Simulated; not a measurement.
**ZrO2 (Cubic zirconia, Fm-3m) under uniaxial strain along [001]**

Wanted: the shifts of the zone-centre modes of ZrO2 (Cubic zirconia, Fm-3m) with strain.

Main program and level: unnamed code; DFT LDA, scalar-relativistic, plane waves, PAW; PAW set soft_1.

The database entry behind the starting cell differs from later determinations by our own check (about 0.5 % short), so it need not match the best structure at ambient conditions.

### Step 1. Set-up

It takes space group Fm-3m (No. 225, cubic). Conventional cell: a = 5.070 Å, b = 5.070 Å, c = 5.070 Å, α = 90.00°, β = 90.00°, γ = 90.00°. O has 4 Zr at 2.20 Å nearest. Zr has 8 O at 2.20 Å nearest. Farther neighbours and most contacts between anions are not listed.

### Step 2. Relaxation

The cell and atoms are relaxed, since residual forces and stress would shift the frequencies.

Input file input.yaml:

```yaml
crystal:
  lattice:
    - [0.0, 2.535, 2.535]
    - [2.535, 0.0, 2.535]
    - [2.535, 2.535, 0.0]
  atoms:
    - { symbol: O, position: [0.25, 0.25, 0.25] }
    - { symbol: O, position: [0.75, 0.75, 0.75] }
    - { symbol: Zr, position: [0.0, 0.0, 0.0] }
kpoints:
  mp_grid: { grid: [8, 8, 8] }
hamiltonian:
  xc: lda
  pseudopotentials: { kind: paw, paw: { folder: soft_1 }, xc_functional: pbe }
scf:
  occupations: { method: gaussian, width: 0.02 }
output:
  forces: true
  stress: true
  eigenvalues: true
  write_density: true
  write_potential: true
  elf: true
  volumetric_format: npy
relax:
  adjacent_minimum: "off"
  f_tol: 0.005
  max_steps: 80
  cell: { stress_tol: 0.05 }
```

On the command line:

```
> dft run input.yaml --threads 4 --pin off --max-ram 10240MiB --backend cpu --events-out ev --progress --plain --runs-dir out
```

Numbers of over 12 decimals in the logs are rounded to 6 here.

Log:

```text
Engine: dft, x86_64-unknown-linux-gnu
Pseudopotentials: kind: paw
Pseudopotential: O, paw, valence charge 6, recommended cutoff 420 eV (normal), soft_1/O.paw
Pseudopotential: Zr, paw, valence charge 12, recommended cutoff 420 eV (normal), soft_1/Zr.paw
Functional definition: SPW92
  exchange = slater_x
  correlation = pw_c
Crystal: 3 atoms, lattice volume = 32.581 Å³
Basis set: ecut = 420 eV, 609 PW (Γ)
Bands: 16, of which v1, the nominal top of the filled ones, is band 12 counted from 1 (11 counted from 0)
Symmetry: 48 space group operations
Space group: Fm-3m (ITA 225), of the structure as read, at distance tolerance 3.2e-5 Å
k-points: 29 of 512
Non-local potential: O, projectors of the file, l = 0: 2, l = 1: 2, l = 2: 1
Non-local potential: Zr, projectors of the file, l = 0: 3, l = 1: 2, l = 2: 2, l = 3: 1
PAW form: soft (Blöchl's): semilocal exchange-correlation on the pseudo side does not see the compensation charge
PAW frozen core: O, regenerated for the run's functional, and the local potential with it (the file was generated under x = pbe(κ = 0.804, μ = 0.219515), c = pbe(β = 0.066725))
PAW frozen core: Zr, regenerated for the run's functional, and the local potential with it (the file was generated under x = pbe(κ = 0.804, μ = 0.219515), c = pbe(β = 0.066725))
PAW one-centre angular grid: O, 110 points (default); XC on 64 Gauss nodes
PAW one-centre angular grid: Zr, 590 points (default); XC on 64 Gauss nodes
Initial density: superposition of atomic densities (chi_scale 0.1, normalization cell, long waves kept (reshape's long-wave potential 0.00 eV rms))
Initial wavefunctions: pseudopotential atomic-orbital guess
Functional: x = slater, c = lda
SCF iter   1: F=—  HF=-5193.707898 eV  |F-HF|=—  |Δ(HF+E_count)|=         —  Δρ=5.36e-2  dr2=8.55e-1  ethr=3.10e-3  ⟨swp⟩=6.0  Hψ=2263  notcnv=0
preconditioner: auto → none  [insulator: Δε(μ)=3.636 eV  Ē_g=17.399 eV  σ=0.020 eV  W_gap=1.00  n_scr=14 (ndim 8)  ℏωp=30.5 eV  f_vac=0.000  D(μ)=0.00/eV (n_scr^D=0)  ε∞_Penn≈4.1]
SCF iter   2: F=—  HF=-5193.558566 eV  |F-HF|=—  |Δ(HF+E_count)|=   1.49e-1  Δρ=2.35e-2  dr2=1.11e-1  ethr=3.10e-3  ⟨swp⟩=2.2  Hψ=846  notcnv=0
SCF iter   3: F=—  HF=-5193.561492 eV  |F-HF|=—  |Δ(HF+E_count)|=   2.93e-3  Δρ=4.75e-3  dr2=7.11e-3  ethr=4.64e-4  ⟨swp⟩=2.0  Hψ=580  notcnv=0
SCF iter   4: F=—  HF=-5193.561435 eV  |F-HF|=—  |Δ(HF+E_count)|=   5.72e-5  Δρ=5.26e-4  dr2=3.10e-5  ethr=2.96e-5  ⟨swp⟩=2.0  Hψ=738  notcnv=0
SCF iter   5: F=—  HF=-5193.561464 eV  |F-HF|=—  |Δ(HF+E_count)|=   2.93e-5  Δρ=1.22e-4  dr2=1.28e-6  ethr=1.29e-7  ⟨swp⟩=2.4  Hψ=737  notcnv=0
SCF iter   6: F=-5193.561464 eV  HF=-5193.561464 eV  |F-HF|=1.84e-8  |Δ(HF+E_count)|=   3.75e-7  Δρ=1.01e-5  dr2=2.43e-8  ethr=4.17e-10  ⟨swp⟩=9.6  Hψ=3550  notcnv=0
SCF 1 converged in 6 iterations: F = -5193.561464 eV  dr2 = 2.43e-8
  greatest PAW one-centre occupation: 0.994 electrons in one spin orbital (limit 2), on the Zr atom at site 2 (counted from 0), in its partial waves of l = 0
relax step   1: F+E_penalty+E_count = -5193.56146431 eV  Δ(F+E_penalty+E_count) = +0.000e0 eV  max|allowed force component| = 3.662e-18 eV/Å  Δτ_max = 0.0000 Å  P = -6.628 GPa  Ω = 32.581 Å³  (6 SCF iters, dr2 threshold 1.00e-7 eV, accepted)
Crystal: 3 atoms, lattice volume = 31.612 Å³
Initial density: handed on by an earlier stage of this run
Initial wavefunctions: those handed on with the density
iter 1 solved again at ethr=2.95e-5 eV; its pass at ethr=3.10e-3 eV (dr2=7.08e-3 eV) is discarded
SCF iter   1: F=—  HF=-5193.584153 eV  |F-HF|=—  |Δ(HF+E_count)|=         —  Δρ=5.54e-3  dr2=7.55e-3  ethr=2.95e-5  ⟨swp⟩=1.0  Hψ=2962  notcnv=0
preconditioner: auto → none  [insulator: Δε(μ)=3.409 eV  Ē_g=17.456 eV  σ=0.020 eV  W_gap=1.00  n_scr=14 (ndim 8)  ℏωp=31.0 eV  f_vac=0.015  D(μ)=0.00/eV (n_scr^D=0)  ε∞_Penn≈4.1]
SCF iter   2: F=—  HF=-5193.582635 eV  |F-HF|=—  |Δ(HF+E_count)|=   1.52e-3  Δρ=3.17e-3  dr2=2.77e-3  ethr=2.95e-5  ⟨swp⟩=2.0  Hψ=811  notcnv=0
SCF iter   3: F=—  HF=-5193.581954 eV  |F-HF|=—  |Δ(HF+E_count)|=   6.81e-4  Δρ=7.45e-4  dr2=1.65e-4  ethr=1.15e-5  ⟨swp⟩=2.0  Hψ=765  notcnv=0
SCF iter   4: F=—  HF=-5193.581925 eV  |F-HF|=—  |Δ(HF+E_count)|=   2.93e-5  Δρ=1.91e-4  dr2=8.61e-6  ethr=6.88e-7  ⟨swp⟩=2.2  Hψ=712  notcnv=0
SCF iter   5: F=-5193.581925 eV  HF=-5193.581925 eV  |F-HF|=1.79e-8  |Δ(HF+E_count)|=   4.13e-7  Δρ=1.91e-5  dr2=5.66e-8  ethr=1.25e-9  ⟨swp⟩=6.8  Hψ=3108  notcnv=0
the search or the solves at the SCF's close seem to have found levels that the self-consistency loop had missed (the run counts 1). By its estimate they hold under 1e-12 electrons; where the run keeps them, the occupations were computed again with them
SCF 2 converged in 5 iterations: F = -5193.581925 eV  dr2 = 5.66e-8
relax step   2: F+E_penalty+E_count = -5193.58192533 eV  Δ(F+E_penalty+E_count) = -2.046e-2 eV  max|allowed force component| = 8.095e-18 eV/Å  Δτ_max = 0.0000 Å  P = +1.365 GPa  Ω = 31.612 Å³  energy of the carried Pulay correction = +3.936e-3 eV  (5 SCF iters, dr2 threshold 3.00e-7 eV, accepted)
Crystal: 3 atoms, lattice volume = 31.773 Å³
iter 1 solved again at ethr=1.16e-6 eV; its pass at ethr=3.10e-3 eV (dr2=2.77e-4 eV) is discarded
SCF iter   1: F=—  HF=-5193.581987 eV  |F-HF|=—  |Δ(HF+E_count)|=         —  Δρ=9.61e-4  dr2=2.26e-4  ethr=1.16e-6  ⟨swp⟩=2.0  Hψ=2617  notcnv=0
preconditioner: auto → none  [insulator: Δε(μ)=3.340 eV  Ē_g=17.397 eV  σ=0.020 eV  W_gap=1.00  n_scr=14 (ndim 8)  ℏωp=30.9 eV  f_vac=0.018  D(μ)=0.00/eV (n_scr^D=0)  ε∞_Penn≈4.2]
SCF iter   2: F=—  HF=-5193.581942 eV  |F-HF|=—  |Δ(HF+E_count)|=   4.57e-5  Δρ=5.50e-4  dr2=8.43e-5  ethr=9.43e-7  ⟨swp⟩=2.0  Hψ=695  notcnv=0
SCF iter   3: F=—  HF=-5193.581921 eV  |F-HF|=—  |Δ(HF+E_count)|=   2.09e-5  Δρ=1.25e-4  dr2=4.76e-6  ethr=3.51e-7  ⟨swp⟩=2.0  Hψ=648  notcnv=0
SCF iter   4: F=-5193.581920 eV  HF=-5193.581920 eV  |F-HF|=2.76e-8  |Δ(HF+E_count)|=   1.02e-6  Δρ=3.03e-5  dr2=2.17e-7  ethr=1.25e-9  ⟨swp⟩=6.8  Hψ=3122  notcnv=0
the search or the solves at the SCF's close seem to have found levels that the self-consistency loop had missed (the run counts 1). By its estimate they hold under 1e-12 electrons; where the run keeps them, the occupations were computed again with them
SCF 3 converged in 4 iterations: F = -5193.581920 eV  dr2 = 2.17e-7
relax step   3: F+E_penalty+E_count = -5193.58191957 eV  Δ(F+E_penalty+E_count) = +5.761e-6 eV  max|allowed force component| = 5.975e-18 eV/Å  Δτ_max = 0.0000 Å  P = -0.051 GPa  Ω = 31.773 Å³  energy of the carried Pulay correction = +3.272e-3 eV  (4 SCF iters, dr2 threshold 3.00e-7 eV, accepted)
[...]
relax step   4: F+E_penalty+E_count = -5193.58194446 eV  Δ(F+E_penalty+E_count) = -2.489e-5 eV  max|allowed force component| = 6.939e-18 eV/Å  Δτ_max = 0.0000 Å  P = -0.001 GPa  Ω = 31.768 Å³  energy of the carried Pulay correction = +3.296e-3 eV  (4 SCF iters, dr2 threshold 6.46e-9 eV, accepted)
[...]
relax step   5: F+E_penalty+E_count = -5193.57927600 eV  Δ(F+E_penalty+E_count) = +2.668e-3 eV  max|allowed force component| = 5.975e-18 eV/Å  Δτ_max = 0.0000 Å  P = -0.161 GPa  Ω = 31.768 Å³  stress off target by 1.61e-1 GPa  SCF on the basis re-selected at this cell (its energy is not comparable with the rows above)  (6 SCF iters)
[...]
relax step   6: F+E_penalty+E_count = -5193.57935974 eV  Δ(F+E_penalty+E_count) = -8.374e-5 eV  max|allowed force component| = 4.626e-18 eV/Å  Δτ_max = 0.0000 Å  P = -0.002 GPa  Ω = 31.749 Å³  energy of the carried Pulay correction = +7.434e-5 eV  (4 SCF iters, dr2 threshold 6.49e-8 eV, accepted)
iter 1 solved again at ethr=3.15e-8 eV; its pass at ethr=3.10e-3 eV (dr2=7.57e-6 eV) is discarded
SCF iter   1: F=—  HF=-5193.579283 eV  |F-HF|=—  |Δ(HF+E_count)|=         —  Δρ=6.33e-6  dr2=3.84e-9  ethr=3.15e-8  ⟨swp⟩=3.3  Hψ=3891  notcnv=0
preconditioner: auto → none  [insulator: Δε(μ)=3.351 eV  Ē_g=17.406 eV  σ=0.020 eV  W_gap=1.00  n_scr=14 (ndim 8)  ℏωp=30.9 eV  f_vac=0.016  D(μ)=0.00/eV (n_scr^D=0)  ε∞_Penn≈4.2]
SCF iter   2: F=—  HF=-5193.579282 eV  |F-HF|=—  |Δ(HF+E_count)|=   6.57e-7  Δρ=2.82e-6  dr2=1.04e-9  ethr=1.60e-11  ⟨swp⟩=2.1  Hψ=813  notcnv=0
SCF iter   3: F=—  HF=-5193.579282 eV  |F-HF|=—  |Δ(HF+E_count)|=  1.20e-10  Δρ=1.92e-6  dr2=8.79e-10  ethr=4.33e-12  ⟨swp⟩=2.0  Hψ=692  notcnv=0
SCF iter   4: F=-5193.579282 eV  HF=-5193.579282 eV  |F-HF|=2.73e-12  |Δ(HF+E_count)|=  2.26e-10  Δρ=1.55e-7  dr2=5.11e-12  ethr=1.00e-12  ⟨swp⟩=4.7  Hψ=2301  notcnv=0
SCF 7 converged in 4 iterations: F = -5193.579282 eV  dr2 = 5.11e-12
relax step   7: F+E_penalty+E_count = -5193.57928237 eV  Δ(F+E_penalty+E_count) = +7.738e-5 eV  max|allowed force component| = 4.530e-18 eV/Å  Δτ_max = 0.0000 Å  P = -0.004 GPa  Ω = 31.749 Å³  stress off target by 3.86e-3 GPa  SCF on the basis re-selected at this cell (its energy is not comparable with the rows above)  (4 SCF iters)
basis re-selected at this cell: Δ(F+E_penalty+E_count) = +7.738e-5 eV, ΔP = -0.002 GPa vs the last step (what re-selecting the basis moved, of the pressure what is left beyond the Pulay correction that the steps carried, after the strain that the cell walked since its last selection, with what the two solves' SCF thresholds leave and, on support functions, any second-order correction that the steps lacked; it is no m [...]
SCF converged after 4 iterations
Free energy (F): -5193.579282 eV
Harris-Foulkes:  -5193.579282 eV  (|F-HF|=2.73e-12)
Internal energy: -5193.579282 eV  (E = F + TS)
E sigma→0 (E₀):  -5193.579282 eV
Fermi energy:    14.034376 eV
--- Per-component energies (eV) ---
  E_band       = -54.017333
  E_kinetic    = 656.380943
  E_local      = -1086.288631  (includes V_loc(G=0)·N_el)
  E_nonlocal   = 184.507490
  E_hartree    = 372.098854
  E_xc         = -297.195299
  E_vxc        = -367.193009  (∫ρ·V_xc dr)
  E_paw        = -3161.914062  (= ΣΔE_a)
  E_vpaw       = -185.623453  (= ΣTr[D̂ρ^β])
  E_aug_tail   = 0.001576  (compensation charges beyond the density's cutoff)
  E_ewald      = -1861.734396
  E_core_change = 0.564243  (= ΣΔE_core)
  E_smearing   = -0.000000  (= −TS)
  E_closure    = -0.000000  (closes the sum)
  Σ components = -5193.579282   (vs F -5193.579282, Δ=0.00e0)
--- Forces (eV/Å), atoms counted from 1 ---
  atom   1  O     -0.00000000     0.00000000    -0.00000000
  atom   2  O      0.00000000    -0.00000000     0.00000000
  atom   3  Zr     0.00000000     0.00000000    -0.00000000
  max |Σ_I F_I| component: 1.16e-18 eV/Å
--- Stress (GPa, compression-positive) ---
       -0.003859       0.000000      -0.000000
       -0.000000      -0.003859      -0.000000
       -0.000000       0.000000      -0.003859
  P = ⅓ Tr σ = -0.0039 GPa (-0.039 kbar)
--- Band table (eV; the first three rows and the last of 29) ---
  k-point 0: bands = [... 8 lower, 6.8559, 11.8030, 11.8030, 11.8030, 15.7098, 15.7098, 19.0098, 22.2153]
  k-point 1: bands = [... 8 lower, 7.3149, 11.4274, 11.5001, 11.5001, 16.0287, 16.0287, 19.4762, 21.6399]
  k-point 2: bands = [... 8 lower, 8.3771, 10.6801, 10.9870, 10.9870, 16.4817, 16.4817, 19.3484, 21.4990]
  k-point 28: bands = [... 8 lower, 9.8958, 9.8958, 10.9221, 12.1445, 16.8666, 17.0417, 19.0002, 19.0002]
--- Relaxed structure (5 steps of the walk, 5 accepted, 2 SCFs on fresh bases) ---
  F+E_penalty+E_count = -5193.57928237 eV   max|allowed force component| = 4.530e-18 eV/Å   (the final SCF, on the basis selected at the relaxed cell)
  cell:  # Å, volume = 31.7490 Å³
    - [0, 2.513237, 2.513237]
    - [2.513237, 0, 2.513237]
    - [2.513237, 2.513237, 0]
  atoms:
    - { symbol: O, position: [0.25, 0.25, 0.25] }
    - { symbol: O, position: [0.750000, 0.750000, 0.750000] }
    - { symbol: Zr, position: [0, 0, 0] }
```

Run time: 19 s. Hardware: 4 threads of Intel Xeon at 2.50GHz (Skylake/Cascade Lake), shared host; peak memory 0.34 GiB; 17 s of CPU time.

Step by step:

| step | energy less that of the first step (eV) | largest force component (eV/Å) | pressure (GPa) | volume (Å³) |
| --- | --- | --- | --- | --- |
| 1 | 0.0000 | 0.0000 | -6.63 | 32.58 |
| 2 | -0.0205 | 0.0000 | 1.36 | 31.61 |
| 3 | -0.0205 | 0.0000 | -0.05 | 31.77 |
| 4 | -0.0205 | 0.0000 | 0.00 | 31.77 |
| 5* | -0.0178 | 0.0000 | -0.16 | 31.77 |
| 6 | -0.0179 | 0.0000 | 0.00 | 31.75 |
| 7* | -0.0178 | 0.0000 | 0.00 | 31.75 |

Relaxation steps marked * repeat the geometry before them on a plane-wave basis chosen anew for their cell, so energy and pressure can jump there.

The run keeps the 48 symmetry operations that it works with, so distortions that break them were not tested.

| conventional cell, symmetrised | before | after | change |
| --- | --- | --- | --- |
| a (Å) | 5.070 | 5.026 | -0.9 % |
| b (Å) | 5.070 | 5.026 | -0.9 % |
| c (Å) | 5.070 | 5.026 | -0.9 % |
| volume (Å³/atom) | 10.86 | 10.58 | -2.6 % |

Final coordinates:

```
O Zr
1.0
     0.00000    2.51324    2.51324
     2.51324    0.00000    2.51324
     2.51324    2.51324    0.00000
O Zr
2 1
Direct
  0.25000 0.25000 0.25000
  0.75000 0.75000 0.75000
  0.00000 0.00000 0.00000
```

This step gave:

```
pressure          : -0.003859 GPa
gap on the k-mesh : 3.351 eV
volume per atom   : 10.58 Å³
```

Valence density in the ac plane of a cell with a along [110], b along [-110] and c along [001] of the cube at fractional y = 0.000, with atoms of O and Zr within 0.2 Å of it. It is the smooth field of the valence electrons, not physical close to the nuclei.

Ten even steps from '_' (0.0 e/Å³) to '@' (7.3 e/Å³), each cell a mean:
```
++==..__________--++++==..__________--++
--::____..::..__..----::____..::..__..--
______::**##--..__________::**##--..____
______::##@@==..__________::##@@==..____
______..--==::____________..--==::______
__________..__________________..________
________________________________________
________________________________________
________..::..______________..::..______
______..**##--____________..**##--______
______::##@@==..__________::##@@==..____
....__..--==::____......__..--==::____..
==--..__....____::====--..__....____::==
++++..__________--++++++..__________--++
```
Columns run along a (7.1 Å), rows up along c (5.0 Å), edges of the conventional cell, whose origin can differ from the input's. Atoms in or near the plane, at fractional coordinates: O at (0.25, 0.25), O at (0.75, 0.25), O at (0.25, 0.75), O at (0.75, 0.75), Zr at (0.00, 0.00), Zr at (0.50, 0.00).

ELF in the ac plane of a cell with a along [110], b along [-110] and c along [001] of the cube at fractional y = 0.000, with atoms of O and Zr within 0.2 Å of it. It is the smooth field of the valence electrons, not physical close to the nuclei.

Values, 8 rows by 16 columns, each cell a mean:
```
0.64 0.64 0.30 0.48 0.53 0.35 0.51 0.67 0.64 0.64 0.30 0.48 0.53 0.35 0.51 0.67
0.29 0.23 0.63 0.70 0.61 0.73 0.35 0.26 0.29 0.23 0.63 0.70 0.61 0.73 0.35 0.26
0.04 0.22 0.65 0.72 0.70 0.74 0.38 0.06 0.04 0.22 0.65 0.72 0.70 0.74 0.38 0.06
0.02 0.08 0.22 0.34 0.36 0.27 0.11 0.03 0.02 0.08 0.22 0.34 0.36 0.27 0.11 0.03
0.02 0.10 0.34 0.52 0.54 0.43 0.20 0.04 0.02 0.10 0.34 0.52 0.54 0.43 0.20 0.04
0.04 0.23 0.69 0.70 0.61 0.76 0.41 0.07 0.04 0.23 0.69 0.70 0.61 0.76 0.41 0.07
0.48 0.33 0.54 0.72 0.70 0.68 0.32 0.42 0.48 0.33 0.54 0.72 0.70 0.68 0.32 0.42
0.49 0.68 0.30 0.31 0.35 0.22 0.57 0.63 0.49 0.68 0.30 0.31 0.35 0.22 0.57 0.63
```
Columns run along a (7.1 Å), rows up along c (5.0 Å), edges of the conventional cell, whose origin can differ from the input's. Atoms in or near the plane, at fractional coordinates: O at (0.25, 0.25), O at (0.75, 0.25), O at (0.25, 0.75), O at (0.75, 0.75), Zr at (0.00, 0.00), Zr at (0.50, 0.00).

Electrostatic potential energy in the ac plane of a cell with a along [110], b along [-110] and c along [001] of the cube at fractional y = 0.000, with atoms of O and Zr within 0.2 Å of it. With pseudopotentials it is smooth inside the atoms' cores, unlike the true potential.

Values in eV, 8 rows by 16 columns, each cell a mean:
```
-43 -27   3  10   9   8 -15 -39 -43 -27   3  10   9   8 -15 -39
 -3   5   5 -22 -27  -5   9  -1  -3   5   5 -22 -27  -5   9  -1
 15  16  11 -13 -19   3  16  15  15  16  11 -13 -19   3  16  15
 17  17  16  15  15  16  17  17  17  17  16  15  15  16  17  17
 17  17  16  12   9  15  17  17  17  17  16  12   9  15  17  17
 13  14   8 -21 -27  -3  15  13  13  14   8 -21 -27  -3  15  13
-15  -2   6 -14 -19   0   4 -11 -15  -2   6 -14 -19   0   4 -11
-46 -33   0  13  14   8 -20 -44 -46 -33   0  13  14   8 -20 -44
```
Columns run along a (7.1 Å; values clipped at the 3rd and 97th percentile), rows up along c (5.0 Å), edges of the conventional cell, whose origin can differ from the input's. Atoms in or near the plane, at fractional coordinates: O at (0.25, 0.25), O at (0.75, 0.25), O at (0.25, 0.75), O at (0.75, 0.75), Zr at (0.00, 0.00), Zr at (0.50, 0.00).

In this step the volume went from 10.86 to 10.58 Å³/atom.

### Step 3. Tight relaxation

Phonons need small forces and stress, so the relaxation is finished with tight tolerances on 8×8×8 k points.

input.yaml, the sections that differ from step 2:

```yaml
crystal:
  lattice:
    - [0.0, 2.5132368713, 2.5132368713]
    - [2.5132368713, 0.0, 2.5132368713]
    - [2.5132368713, 2.5132368713, 0.0]
  atoms:
    - { symbol: O, position: [0.25, 0.25, 0.25] }
    - { symbol: O, position: [0.75, 0.75, 0.75] }
    - { symbol: Zr, position: [0.0, 0.0, 0.0] }
scf:
  occupations: { method: fixed }
output:
  forces: true
  stress: true
  eigenvalues: true
relax:
  adjacent_minimum: "off"
  f_tol: 0.001
  max_steps: 60
  cell: { stress_tol: 0.01 }
# kpoints, hamiltonian: as in step 2
```

Log:

```text
[...]
Crystal: 3 atoms, lattice volume = 31.749 Å³
Basis set: ecut = 420 eV, 609 PW (Γ)
Bands: 16, of which v1, the nominal top of the filled ones, is band 12 counted from 1 (11 counted from 0)
Symmetry: 48 space group operations
[...]
k-points: 29 of 512
[...]
--- Relaxed structure (1 steps of the walk, 1 accepted, 1 SCFs on fresh bases) ---
[...]
cell:  # Å, volume = 31.7490 Å³
    - [0.0, 2.5132368713, 2.5132368713]
    - [2.5132368713, 0.0, 2.5132368713]
    - [2.5132368713, 2.5132368713, 0.0]
  atoms:
    - { symbol: O, position: [0.250000, 0.250000, 0.250000] }
    - { symbol: O, position: [0.75, 0.75, 0.75] }
    - { symbol: Zr, position: [0.0, 0.0, 0.0] }
[key lines of the parts left out:]
SCF converged after 5 iterations
Free energy (F): -5193.579282 eV
Fermi energy:    12.358905 eV
P = ⅓ Tr σ = -0.0039 GPa (-0.039 kbar)
```

It took 5.7 s on 4 threads; peak memory 0.31 GiB; 5.4 s of CPU time.

Little changed from the start: no atom moved by 0.005 Å and no cell edge by 0.1 %.

This step gave:

* pressure: -0.003865 GPa

The forces vanish by symmetry and the pressure is -0.004 GPa, within the tolerances set. The cell now holds 10.58 Å³/atom.

(Continued in part 2 of 3.)

[Logs are printed without paths, hosts, clocks, repeated set-up lines and the standing remarks that a program may print on its own settings, such as how far it seeks lower states.]

[Hosts, paths, dates, database ids (printed as entryN), source tags and the programs' standing remarks are cut or masked in the printed files.]
